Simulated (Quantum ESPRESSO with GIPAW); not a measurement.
## 119Sn and 33S NMR of SnS2, calculated

Wanted: NMR shieldings for each site of SnS2.

Calculated with Quantum ESPRESSO with GIPAW 8.0dev (patched build); DFT, PBEsol, plane-wave PAW (pslibrary 1.0.0 recipes), scalar-relativistic, GIPAW; a patched development version of the program.

## 1. Starting point

Symmetry: P6_3mc, No. 186, hexagonal system. Conventional cell: a = 3.676 Å, b = 3.676 Å, c = 12.339 Å, α = 90.00°, β = 90.00°, γ = 120.00°. Sn has 6 S at 2.58 Å nearest. Nearest to S lie 3 Sn at 2.58 Å. S has 3 Sn at 2.58 Å nearest. Farther neighbours and most contacts between anions are not listed.

The cell is a computed entry of the Materials Project; it need not be the form that is stable at ambient conditions.

This structure had its atoms relaxed beforehand (DFT, PBEsol, plane-wave PAW (pslibrary 1.0.0 recipes), Quantum ESPRESSO with GIPAW), starting from the database entry, since shieldings follow bond lengths closely.

## 2. The SCF step

GIPAW is a response on top of the ground state, so the wavefunctions come first. Their errors pass straight into the induced current, hence the tight threshold. No empty states are asked for: the response is solved without them. The mesh has a spacing of 0.15 Å⁻¹ at most. The PAW files were made with ld1.x from the pslibrary 1.0.0 recipes, with GIPAW reconstruction switched on.

File scf.in:

```
&control
  calculation = 'scf'
  prefix = 'x'
  outdir = './tmp/'
  pseudo_dir = './'
/
&system
  ibrav = 0
  nat = 6
  ntyp = 2
  ecutwfc = 55
  ecutrho = 330
  nbnd = 26
/
&electrons
  conv_thr = 1.0d-10
  mixing_beta = 0.7
  electron_maxstep = 100
/
ATOMIC_SPECIES
  Sn 118.710 Sn.pbesol-dn-kjpaw_psl.1.0.0-gipaw.UPF
  S 32.060 S.pbesol-n-kjpaw_psl.1.0.0-gipaw.UPF
CELL_PARAMETERS angstrom
  3.67584688 0.00000000 0.00000000
  -1.83792344 3.18337678 0.00000000
  0.00000000 0.00000000 12.33894862
ATOMIC_POSITIONS crystal
  Sn 0.66666667 0.33333333 0.12501413
  Sn 0.33333333 0.66666667 0.62501413
  S -0.00000000 -0.00000000 0.50591946
  S -0.00000000 -0.00000000 0.00591946
  S 0.33333333 0.66666667 0.24406841
  S 0.66666667 0.33333333 0.74406841
K_POINTS automatic
  14 14 4 0 0 0
```

Started as:

```console
$ mpirun -np 4 pw.x -nk 4 -in scf.in > scf.out
```

The program printed:

```text
using ibrav=0 with symmetry is DISCOURAGED, use correct ibrav instead

     bravais-lattice index     =            0
     lattice parameter (alat)  =       6.9463  a.u.
     unit-cell volume          =     974.3617 (a.u.)^3
     number of atoms/cell      =            6
     number of atomic types    =            2
     number of electrons       =        52.00
     number of Kohn-Sham states=           26
     kinetic-energy cutoff     =      55.0000  Ry
     charge density cutoff     =     330.0000  Ry
     scf convergence threshold =      1.0E-10
     mixing beta               =       0.7000
     number of iterations used =            8  plain     mixing
     Exchange-correlation= SLA-PW-PSX-PSC
                           (   1   4  10   8   0   0   0)
[...]
Sn               14.00   118.71000     Sn( 1.00)
     S                 6.00    32.06000     S ( 1.00)

     12 Sym. Ops. (no inversion) found ( 6 have fractional translation)
[...]
number of k points=    72
[...]
Dense  grid:    98529 G-vectors     FFT dimensions: (  45,  45, 144)

     Smooth grid:    53823 G-vectors     FFT dimensions: (  36,  36, 120)

     Initial potential from superposition of free atoms

     starting charge      51.9974, renormalised to      52.0000
     Starting wfcs are   34 randomized atomic wfcs

     Self-consistent Calculation

     iteration #  1     ecut=    55.00 Ry     beta= 0.70
     Davidson diagonalization with overlap
     ethr =  1.00E-02,  avg # of iterations =  2.0

     Threshold (ethr) on eigenvalues was too large:
     Diagonalizing with lowered threshold

     Davidson diagonalization with overlap
     ethr =  5.59E-04,  avg # of iterations =  2.0

     total energy              =   -1133.12406096 Ry
     estimated scf accuracy    <       0.26262835 Ry

     iteration #  2     ecut=    55.00 Ry     beta= 0.70
     Davidson diagonalization with overlap
     ethr =  5.05E-04,  avg # of iterations =  3.1

     total energy              =   -1133.18691154 Ry
     estimated scf accuracy    <       0.25375819 Ry

     iteration #  3     ecut=    55.00 Ry     beta= 0.70
[...]
total energy              =   -1133.23498865 Ry
     estimated scf accuracy    <       0.00450350 Ry

[...]
total energy              =   -1133.23790372 Ry
[...]
iteration # 12     ecut=    55.00 Ry     beta= 0.70
     Davidson diagonalization with overlap
     ethr =  6.21E-13,  avg # of iterations =  4.2

     total energy              =   -1133.23790372 Ry
     estimated scf accuracy    <          3.9E-10 Ry

     iteration # 13     ecut=    55.00 Ry     beta= 0.70
     Davidson diagonalization with overlap
     ethr =  6.21E-13,  avg # of iterations =  2.4

     End of self-consistent calculation
     [one-electron energies left out]

!    total energy              =   -1133.23790372 Ry
     total all-electron energy =    -27887.115776 Ry
     estimated scf accuracy    <          6.6E-13 Ry

     The total energy is the sum of the following terms:
     one-electron contribution =    -193.74538336 Ry
     hartree contribution      =     128.78263274 Ry
     xc contribution           =    -115.55253915 Ry
     ewald contribution        =    -221.35675978 Ry
     one-center paw contrib.   =    -731.36585417 Ry

     convergence has been achieved in  13 iterations
[...]
JOB DONE.
```

The job ended after 2 min (4 MPI ranks of Arm Neoverse V1, shared host; peak memory 0.97 GiB; 8.2 min of CPU time).

It converged in 13 cycles to an estimated accuracy of 7e-13 Ry, on 72 irreducible k-points.

## 3. GIPAW: job nmr

The job finds the current that a weak uniform field induces (applied as a long wave, q_gipaw) and the field that this current makes at each nucleus. On atoms with p or d valence electrons much of the paramagnetic part arises close to the nucleus, where the PAW partial waves rebuild the true states. pawproj makes the reconstruction use the PAW data sets' own projectors.

File nmr.in:

```
&inputgipaw
  job = 'nmr'
  prefix = 'x'
  tmp_dir = './tmp/'
  restart_mode = 'from_scratch'
  verbosity = 'low'
  q_gipaw = 0.01
  spline_ps = .true.
  conv_threshold = 1.0d-11
  use_nmr_macroscopic_shape = .false.
  pawproj(1) = .true.
  pawproj(2) = .true.
/
```

Started as:

```console
$ mpirun -np 4 gipaw.x -in nmr.in > nmr.out
```

The program printed:

```text
[banner, memory and clock lines left out]
[a note of our patched build left out]

     Parallelizing q-star over 1 images

     IMPORTANT: XC functional enforced from input :
     Exchange-correlation= PBESOL
                           (   1   4  10   8   0   0   0)
     Any further DFT definition will be discarded
     Please, verify this is what you really want

[...]
WARNING: some symmetry operations do not permute x, y and z, so the susceptibility and the shape term are
     wrong: all shieldings move alike (in wurtzite BN nosym gave 13 and 6 ppm more at 3 and 6 points an axis).
     Run pw.x with nosym, and raise the mesh until the susceptibility stays

     alpha_pv=     41.6903 eV

     spline_ps is .false., expect some extrapolation errors

     q-space interpolation up to    66.00 Rydberg

     GIPAW job: nmr
     NMR macroscopic correction: no
[...]
Computing the magnetic susceptibility     isolve=0    ethr=  0.1000E-10
     Starting from scratch
     k-point #    1 of    72      pool #  1    cpu time:       1.6
[...]
End of magnetic susceptibility calculation

     f-sum rule (1st term):
           -48.6472         -0.0000          0.0000
            -0.0000        -48.6472          0.0000
             0.0000          0.0000        -48.6100

     f-sum rule (2nd term):
            -0.4053         -0.0000          0.0000
            -0.0000         -0.4053          0.0000
            -0.0000         -0.0000         -0.4416

     f-sum rule (should be   -49.0501):
           -49.0525         -0.0000          0.0000
            -0.0000        -49.0525          0.0000
            -0.0000         -0.0000        -49.0516

[... susceptibilities left out ...]
     Contributions to the NMR chemical shifts: -------------------------------

     Macroscopic shape contribution in ppm:                    0.00
             0.0000          0.0000          0.0000
             0.0000          0.0000          0.0000
             0.0000          0.0000          0.0000

     Core contribution in ppm:

     Atom  1  Sn  pos: (  0.500000  0.288675  0.419643)  core sigma:        5052.50
     Atom  2  Sn  pos: ( -0.000000  0.577350  2.098025)  core sigma:        5052.50
     Atom  3  S   pos: (  0.000000  0.000000  1.698252)  core sigma:         978.84
     Atom  4  S   pos: (  0.000000  0.000000  0.019870)  core sigma:         978.84
     Atom  5  S   pos: ( -0.000000  0.577350  0.819280)  core sigma:         978.84
     Atom  6  S   pos: (  0.500000  0.288675  2.497662)  core sigma:         978.84

     Bare contribution in ppm:

     Atom  1  Sn  pos: (  0.500000  0.288675  0.419643)  bare sigma:          94.03
[...]
Atom  2  Sn  pos: ( -0.000000  0.577350  2.098025)  bare sigma:          94.03
[...]
Atom  3  S   pos: (  0.000000  0.000000  1.698252)  bare sigma:         -45.68
[...]
Atom  4  S   pos: (  0.000000  0.000000  0.019870)  bare sigma:         -45.68
[...]
Atom  5  S   pos: ( -0.000000  0.577350  0.819280)  bare sigma:         -50.28
[...]
Atom  6  S   pos: (  0.500000  0.288675  2.497662)  bare sigma:         -50.28
[...]
Diamagnetic contribution in ppm:

     Atom  1  Sn  pos: (  0.500000  0.288675  0.419643)  dia sigma:         103.42
[...]
Atom  2  Sn  pos: ( -0.000000  0.577350  2.098025)  dia sigma:         103.42
[...]
Atom  3  S   pos: (  0.000000  0.000000  1.698252)  dia sigma:          -5.73
[...]
Atom  4  S   pos: (  0.000000  0.000000  0.019870)  dia sigma:          -5.73
[...]
Atom  5  S   pos: ( -0.000000  0.577350  0.819280)  dia sigma:          -5.73
[...]
Atom  6  S   pos: (  0.500000  0.288675  2.497662)  dia sigma:          -5.73
[...]
Paramagnetic contribution in ppm:

     Atom  1  Sn  pos: (  0.500000  0.288675  0.419643)  para sigma:        -109.22
[...]
Atom  2  Sn  pos: ( -0.000000  0.577350  2.098025)  para sigma:        -109.22
[...]
Atom  3  S   pos: (  0.000000  0.000000  1.698252)  para sigma:       -1312.54
[...]
Atom  4  S   pos: (  0.000000  0.000000  0.019870)  para sigma:       -1312.54
[...]
Atom  5  S   pos: ( -0.000000  0.577350  0.819280)  para sigma:       -1355.73
[...]
Atom  6  S   pos: (  0.500000  0.288675  2.497662)  para sigma:       -1355.73
[...]
Paramagnetic US occ-occ contribution in ppm:

     Atom  1  Sn  pos: (  0.500000  0.288675  0.419643)  para_oo sigma:          -5.10
[...]
Atom  2  Sn  pos: ( -0.000000  0.577350  2.098025)  para_oo sigma:          -5.10
[...]
Atom  3  S   pos: (  0.000000  0.000000  1.698252)  para_oo sigma:          -1.08
[...]
Atom  4  S   pos: (  0.000000  0.000000  0.019870)  para_oo sigma:          -1.08
[...]
Atom  5  S   pos: ( -0.000000  0.577350  0.819280)  para_oo sigma:          -1.09
[...]
Atom  6  S   pos: (  0.500000  0.288675  2.497662)  para_oo sigma:          -1.09
[...]
Paramagnetic US L_R Q_R contribution in ppm:

     Atom  1  Sn  pos: (  0.500000  0.288675  0.419643)  para_lq sigma:       -2081.06
[...]
Atom  2  Sn  pos: ( -0.000000  0.577350  2.098025)  para_lq sigma:       -2081.06
[...]
Atom  3  S   pos: (  0.000000  0.000000  1.698252)  para_lq sigma:         146.36
[...]
Atom  4  S   pos: (  0.000000  0.000000  0.019870)  para_lq sigma:         146.36
[...]
Atom  5  S   pos: ( -0.000000  0.577350  0.819280)  para_lq sigma:         146.34
[...]
Atom  6  S   pos: (  0.500000  0.288675  2.497662)  para_lq sigma:         146.34
[...]
Total NMR chemical shifts in ppm: ---------------------------------------
     (adopting the Simpson convention for anisotropy and asymmetry)-----------

     Atom  1  Sn  pos: (  0.500000  0.288675  0.419643)  Total sigma:        3054.56
          2999.5965          0.0000         -0.0000
             0.0000       2999.5965          0.0000
            -0.0000          0.0000       3164.4728

     Sn      1    anisotropy:    164.88    eta:    0.0000
[...]
Atom  2  Sn  pos: ( -0.000000  0.577350  2.098025)  Total sigma:        3054.56
[... its tensor is left out ...]
     Atom  3  S   pos: (  0.000000  0.000000  1.698252)  Total sigma:        -239.84
          -146.0435         -0.0000          0.0000
             0.0000       -146.0435         -0.0000
             0.0000         -0.0000       -427.4187

     S       3    anisotropy:   -281.38    eta:    0.0000
[...]
Atom  4  S   pos: (  0.000000  0.000000  0.019870)  Total sigma:        -239.84
[... its tensor is left out ...]
     Atom  5  S   pos: ( -0.000000  0.577350  0.819280)  Total sigma:        -287.65
          -219.4072         -0.0000         -0.0000
            -0.0000       -219.4072          0.0000
            -0.0000          0.0000       -424.1503

     S       5    anisotropy:   -204.74    eta:    0.0000
[...]
Atom  6  S   pos: (  0.500000  0.288675  2.497662)  Total sigma:        -287.65
[... its tensor is left out ...]
```

The job ended after 35 min (4 MPI ranks; peak memory 0.48 GiB; 2.3 h of CPU time).

The f-sum rule is met to 0.0024 of 49.1 (0.005 %). Converged shieldings require that this miss be small, but a small miss does not prove them. gipaw.x warns that with these symmetry operations the susceptibility and the shape term are unreliable; the other terms are not touched.

From the symmetric part of each tensor, with principal values σ11 ≤ σ22 ≤ σ33: σ_iso is their mean, the span is σ33 − σ11 and the skew 3(σ_iso − σ22)/span. (gipaw.x prints an anisotropy in another convention.)

| site | atom no. | atoms in cell | σ_iso (ppm) | span (ppm) | skew |
| --- | --- | --- | --- | --- | --- |
| Sn | 1 | 2 | 3055 | 165 | 1.00 |
| S(1) | 3 | 2 | -239.8 | 281.4 | -1.00 |
| S(2) | 5 | 2 | -287.7 | 204.7 | -1.00 |

The macroscopic shape term is switched off. Differences within the crystal don't depend on it, but shieldings of different compounds can't be compared to better than a few ppm without it.

An axis of order three or more runs through Sn, S(1) and S(2), so two principal values coincide and the skew is ±1. In this run the largest span is that of S(1) (site symmetry 3m), with principal values -427.4, -146.0 and -146.0 ppm.

33S also has a quadrupolar coupling here. It is not given: on PAW files the efg job of this gipaw.x leaves out the augmentation charge of neighbouring atoms and can miss by tens of per cent.

## 4. NMR parameters by site

Covalently bonded atoms count as neighbours within 1.18 times the sum of their radii. Otherwise a cation's neighbours lie within 1.2 times its shortest bond (1.3 for large cations, each anion's radius taken off where they differ), and an anion's are the cations that count it.

| site | atom no. | atoms in cell | surroundings | bonds (Å) | σ_iso (ppm) |
| --- | --- | --- | --- | --- | --- |
| Sn | 1 | 2 | SnS6 | 2.581 | 3055 |
| S(1) | 3 | 2 | bound to Sn3 | 2.581 | -239.8 |
| S(2) | 5 | 2 | bound to Sn3 | 2.581 | -287.7 |

The 2 S sites spread over 47.8 ppm in shielding, from S(2) (least shielded) to S(1).

Simulated spectrum: 119Sn MAS at 5 kHz, 23.5 T (375.2 MHz), lines broadened by 3 ppm; the axis counts ppm from the isotropic position of Sn, as −Δσ; rigid lattice, with dipolar and J couplings left out. Its lines over 1.5 % of the strongest:

| offset (ppm) | area |
| --- | --- |
| 80 | 0.03 |
| 67 | 0.13 |
| 53 | 0.56 |
| 40 | 1.00 |
| 27 | 0.67 |
| 13 | 0.44 |
| 0 | 0.14 |
| -13 | 0.35 |
| -27 | 0.42 |
| -40 | 0.11 |
| -53 | 0.30 |
| -67 | 0.27 |
| -80 | 0.27 |
| -93 | 0.16 |
| -107 | 0.08 |
| -120 | 0.03 |

Spinning sidebands lie 13.3 ppm apart.

## 5. Outcome

```
119Sn shielding without shape term : 3055 ppm
33S shielding without shape term   : -287.7, -239.8 ppm
```

In words: 119Sn has one site (SnS6), with isotropic shielding 3055 ppm (shape term left out). A shift needs a reference, δ = σ_ref − σ, fixed on measured compounds; for 119Sn of this kind at this level too few were at hand, or they scattered too widely about a line, so none is given. No sound run at another cutoff or mesh is at hand, so convergence rests on the f-sum rule and on experience with these files. Spin-orbit coupling is missing, which matters for Sn and for the light atoms bound to such centres. The scalar-relativistic files are used with non-relativistic response operators, which weighs most on the heavy atoms' own shieldings. This build of gipaw.x prints that it is not audited and that its numbers are no references by themselves. It also reports spline_ps as false although the input sets it; why was not traced.

[Banner, clock, file and message-heading lines were taken out of the pw.x and gipaw.x logs.]

[Logs are printed without paths, hosts, clocks, repeated set-up lines and the standing remarks that a program may print on its own settings, such as how far it seeks lower states.]

[Hosts, paths, dates, database ids (printed as entryN), source tags and the programs' standing remarks are cut or masked in the printed files.]

[Where no reference line passes its bar on scatter, no shift is given, so a measured shift of this compound may stand uncompared.]
